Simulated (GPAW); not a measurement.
**Energy-loss spectra of BeTe at finite momentum**

What would EELS show for BeTe at finite q? The cell comes from an older database entry, whose edges can differ from later determinations, mostly by under a per cent.

Program: GPAW 26.7.0. Level of theory: DFT, RPBE, plane-wave PAW (GPAW data sets), scalar-relativistic, RPA, finite momentum transfer. Results are calculated unless marked as measured.

The database entry behind the starting cell differs from later determinations by our own check (an axis about 1.5 % short against later determinations), so it need not match the best structure at ambient conditions.

## (1) Starting point

The structure is cubic, space group F-43m (No. 216). Conventional cell: a = 5.540 Å, b = 5.540 Å, c = 5.540 Å, α = 90.00°, β = 90.00°, γ = 90.00°. Te has 4 Be at 2.40 Å nearest. Nearest to Be lie 4 Te at 2.40 Å. Farther neighbours and most contacts between anions are not listed.

## (2) Ground state

The self-consistent density comes first; it also tells whether there is a gap, which decides the occupations and the need for a Drude term.

This step: DFT, RPBE, plane-wave PAW (GPAW data sets), scalar-relativistic, ground state (GPAW 26.7.0).

The input, gs.py:

```python
from ase import Atoms
from ase.dft.bandgap import bandgap
from gpaw import GPAW, PW, FermiDirac

atoms = Atoms(['Te', 'Be'],
              cell=[[0.000000000000, 2.770000000000, 2.770000000000],
                    [2.770000000000, 0.000000000000, 2.770000000000],
                    [2.770000000000, 2.770000000000, 0.000000000000]],
              scaled_positions=[[0.750000000000, 0.750000000000, 0.750000000000],
                                [0.000000000000, 0.000000000000, 0.000000000000]],
              pbc=[True, True, True])
atoms.calc = GPAW(mode=PW(400), xc='RPBE', kpts={'size': (7, 7, 7), 'gamma': True},
                  occupations=FermiDirac(0.05), maxiter=150, txt='gs.txt')
print('energy (eV)', atoms.get_potential_energy())
print('Fermi level (eV)', atoms.calc.get_fermi_level())
print('valence electrons', atoms.calc.get_number_of_electrons())
print('gap (eV)', bandgap(atoms.calc, output=None)[0])
print('direct gap (eV)', bandgap(atoms.calc, direct=True, output=None)[0])
atoms.calc.write('gs.gpw')
```

On the command line:

```bash
OMP_NUM_THREADS=1 python gs.py
```

Numbers of over 12 decimals in the logs are rounded to 6 here.

The log of the run:

```text
__  _  _
 | _ |_)|_||  |
 |__||  | ||/\| - 26.7.0

Versions:
  Python: 3.12.14
  ASE:    3.29.0
  Numpy:  2.5.5
  Scipy:  1.18.1
  Libxc:  7.0.0

Input parameters:
  mode=PW(ecut=400.0),
  kpts=MonkhorstPack(size=(7, 7, 7), gamma=True),
  maxiter=150,
  occupations=Occupations(name='fermi-dirac', width=0.05, fixmagmom=False),
  xc=XC(name='RPBE')

Diagonalizing LCAO Hamiltonian
Converting LCAO to pw mode

[...]
|          6 |         9.263 |     0.000 |
|          7 |         9.952 |     0.000 |

Gap: 1.995 eV
Transition (v -> c):
  (s=0, k=0, n=3, [0.00, 0.00, 0.00]) -> (s=0, k=16, n=4, [0.43, 0.43, 0.00])
Direct/indirect transitions are different
Direct gap: 3.606 eV
Transition at: (s=0, k=0, n=3, [0.00, 0.00, 0.00])

--- standard output ---
energy (eV) -6.940017
Fermi level (eV) 6.608706
valence electrons 8.0
gap (eV) 1.995172
direct gap (eV) 3.606394
[key lines of the parts left out:]
Converged in 9 steps
Free energy:      -6.940017
dipole moment: (-0.404984, -0.404984, -0.404984)  # |e|*Ang
```

It took 2.8 s on 1 thread of Arm Neoverse V2, shared host; peak memory 0.12 GiB.

This step gave:

* energy: -6.940 eV
* Fermi energy: 6.609 eV
* gap on the k-mesh: 1.995 eV
* direct gap on the mesh: 3.606 eV
* electrons: 8

There is a gap, 2.00 eV on this mesh (points off the mesh can give less).

## (3) Bands for the response

The response needs many more empty bands than the density does.

This step: DFT, RPBE, plane-wave PAW (GPAW data sets), scalar-relativistic, bands at fixed density (GPAW 26.7.0).

The input, nscf.py:

```python
from ase.dft.bandgap import bandgap
from gpaw import GPAW, FermiDirac

calc = GPAW('gs.gpw').fixed_density(kpts={'size': (16, 16, 16), 'gamma': True}, nbands=33, convergence={'bands': 27},
                                    occupations=FermiDirac(0.001), txt='nscf.txt')
print('gap (eV)', bandgap(calc, output=None)[0])
print('direct gap (eV)', bandgap(calc, direct=True, output=None)[0])
print('top band over the Fermi level (eV)', min(calc.get_eigenvalues(kpt=k)[26] for k in range(len(calc.get_ibz_k_points()))) - calc.get_fermi_level())
calc.write('full.gpw', mode='all')
```

On the command line:

```bash
OMP_NUM_THREADS=1 python nscf.py
```

The log of the run:

```text
Diagonalizing LCAO Hamiltonian
Converting LCAO to pw mode
convergence criteria:
- Maximum integral of absolute [eigenst]ate change: 4e-08 eV^2 / valence electron
maximum number of iterations: 150

SCF iterations
|iter     |      energy | eigst |  dens |
|iter:   1||             | +3.48 |       |
|iter:   2||             | +1.96 |       |
|iter:   3||             | +0.02 |       |
[...]
|iter:   8||             | -5.96 |       |
|iter:   9||             | -6.96 |       |
|iter:  10||             | -7.49c|       |
SCF steps: 10
  __  _  _
 | _ |_)|_||  |
 |__||  | ||/\| - 26.7.0

Versions:
  Python: 3.12.14
  ASE:    3.29.0
  Numpy:  2.5.5
  Scipy:  1.18.1
  Libxc:  7.0.0

Input parameters:
  mode=PW(ecut=400.0),
  convergence={'bands': 27},
  gpts=array([20, 20, 20]),
  kpts=MonkhorstPack(size=(16, 16, 16), gamma=True),
  maxiter=150,
  nbands=33,
  occupations=Occupations(name='fermi-dirac', width=0.001, fixmagmom=False),
  parallel={},
  xc=XC(name='RPBE')

--- standard output ---
gap (eV) 1.939781
direct gap (eV) 3.606394
top band over the Fermi level (eV) 27.471599
```

Wall time 51 s (1 thread); peak memory 0.21 GiB.

This step gave:

| Property | Result |
| --- | --- |
| gap on the k-mesh | 1.940 eV |

## (4) Loss at finite momentum

The inverse dielectric function at finite momentum is what electrons and inelastic X-rays measure.

This step: DFT, RPBE, plane-wave PAW (GPAW data sets), scalar-relativistic, RPA, finite momentum transfer (GPAW 26.7.0).

The input, eels.py:

```python
import numpy as np
from gpaw.response.df import DielectricFunction

df = DielectricFunction('full.gpw', frequencies={'type': 'nonlinear', 'domega0': 0.03, 'omega2': 8},
                        ecut=50,
                        eta=0.1,
                        nbands=27,
                        txt='df.txt')
for i, q_c in enumerate([[0.0625000000, 0.0000000000, 0.0000000000], [0.1875000000, 0.0000000000, 0.0000000000], [0.3125000000, 0.0000000000, 0.0000000000], [0.5000000000, 0.0000000000, 0.0000000000], [0.7500000000, 0.0000000000, 0.0000000000], [1.0000000000, 0.0000000000, 0.0000000000]]):
    df.get_eels_spectrum(xc='RPA', q_c=np.array(q_c), filename=f'eels_{i}.csv')
```

On the command line:

```bash
OMP_NUM_THREADS=1 python eels.py
```

The log of the run:

```text
Using integrator: PointIntegrator
NonLinearFrequencyDescriptor(from 0.000 to 48.339 eV, 461 points)
Nonperiodic BCs:  [False False False]
Using integrator: PointIntegrator
NonLinearFrequencyDescriptor(from 0.000 to 48.339 eV, 461 points)
Nonperiodic BCs:  [False False False]

Calculating chi0 body with:
    Ground state adapter containing:
    Number of spins: 1
    Number of kpoints: 4096
    Number of irreducible kpoints: 145
    Number of completely occupied states: 4
    Number of partially occupied states: 4

    Linear response parametrization:
    q_c: [0.0625, 0.0, 0.0]
    Number of frequency points: 461
    Planewave cutoff: 50.0
    Number of bands: 27
    Number of planewaves: 27
    Broadening (eta): 0.1

Integrating chi0 body.

Symmetries of q_c:
    Direct symmetries (Uq -> q): 6
    Indirect symmetries (TUq -> q): 0
In total 6 allowed symmetries.

816 groups of equivalent kpoints. 80.078125% reduction.

Integral kind: spectral function
```

It took 52 s on 1 thread; peak memory 0.2 GiB.

Numbers from this step:

- centre of weight of the strongest loss peak in the window: 18.02 eV

The loss function −Im 1/ε(q,E) has structure finer than the step of the table below, so its rows give means over 2 eV, whole bins alone (the curve runs from 0 to 27.5 eV). Peaks (eV: height): q = 0.12 Å⁻¹ 18.0: 3.96; q = 0.37 Å⁻¹ 17.9: 3.49; q = 0.61 Å⁻¹ 18.6: 2.89; q = 0.98 Å⁻¹ 21.3: 1.74.

The momentum lies along (-0.58, 0.58, 0.58); shown as far as the bands summed reach, 27 eV. Loss function −Im 1/ε(q,E) against energy loss; means over each step:

```
energy loss (eV)  q = 0.12 Å⁻¹  q = 0.37 Å⁻¹  q = 0.61 Å⁻¹  q = 0.98 Å⁻¹  q = 1.47 Å⁻¹
               2       0.00183       0.00169       0.00147       0.00111        8.6e-4
               4        0.0185        0.0161        0.0139       0.00949       0.00830
               6        0.0686        0.0531        0.0408        0.0399        0.0452
               8         0.159         0.131         0.102        0.0899         0.124
              10         0.284         0.276         0.244         0.185         0.172
              12         0.511         0.474         0.436         0.357         0.198
              14          1.04         0.832         0.597         0.335         0.235
              16          1.96          1.65          1.19         0.678         0.358
              18          3.22          3.02          2.50          1.42         0.578
              20          1.72          1.92          2.10          1.53         0.671
              22         0.902          1.04          1.30          1.54         0.847
              24         0.551         0.618         0.754          1.25         0.926
              26         0.399         0.409         0.512         0.890         0.988
```

## (5) Outcome

```json
{
 "centre of weight of the strongest loss peak in the window (loss at finite momentum, q = 0.12 per Å)": "18.0 eV"
}
```

In words: At q = 0.12 Å⁻¹ the loss function has distinct maxima near 18.1 eV. Heights and fine structure depend on the k-mesh and the broadening typed. Spin-orbit coupling is left out although heavy atoms are present. The window ends at 27 eV, and stronger loss can lie above it. Excitons are missing, and the RPBE gap sets the onset of loss too low as a rule. Besides steps told in other documents, this task had 1 run with a known fault of program or setting; those not told in a step above aren't shown.

[Machine, clock and banner lines and Python warnings are left out of the logs.]

[Logs are printed without paths, hosts, clocks, repeated set-up lines and the standing remarks that a program may print on its own settings, such as how far it seeks lower states.]

[Hosts, paths, dates, database ids (printed as entryN), source tags and the programs' standing remarks are cut or masked in the printed files.]
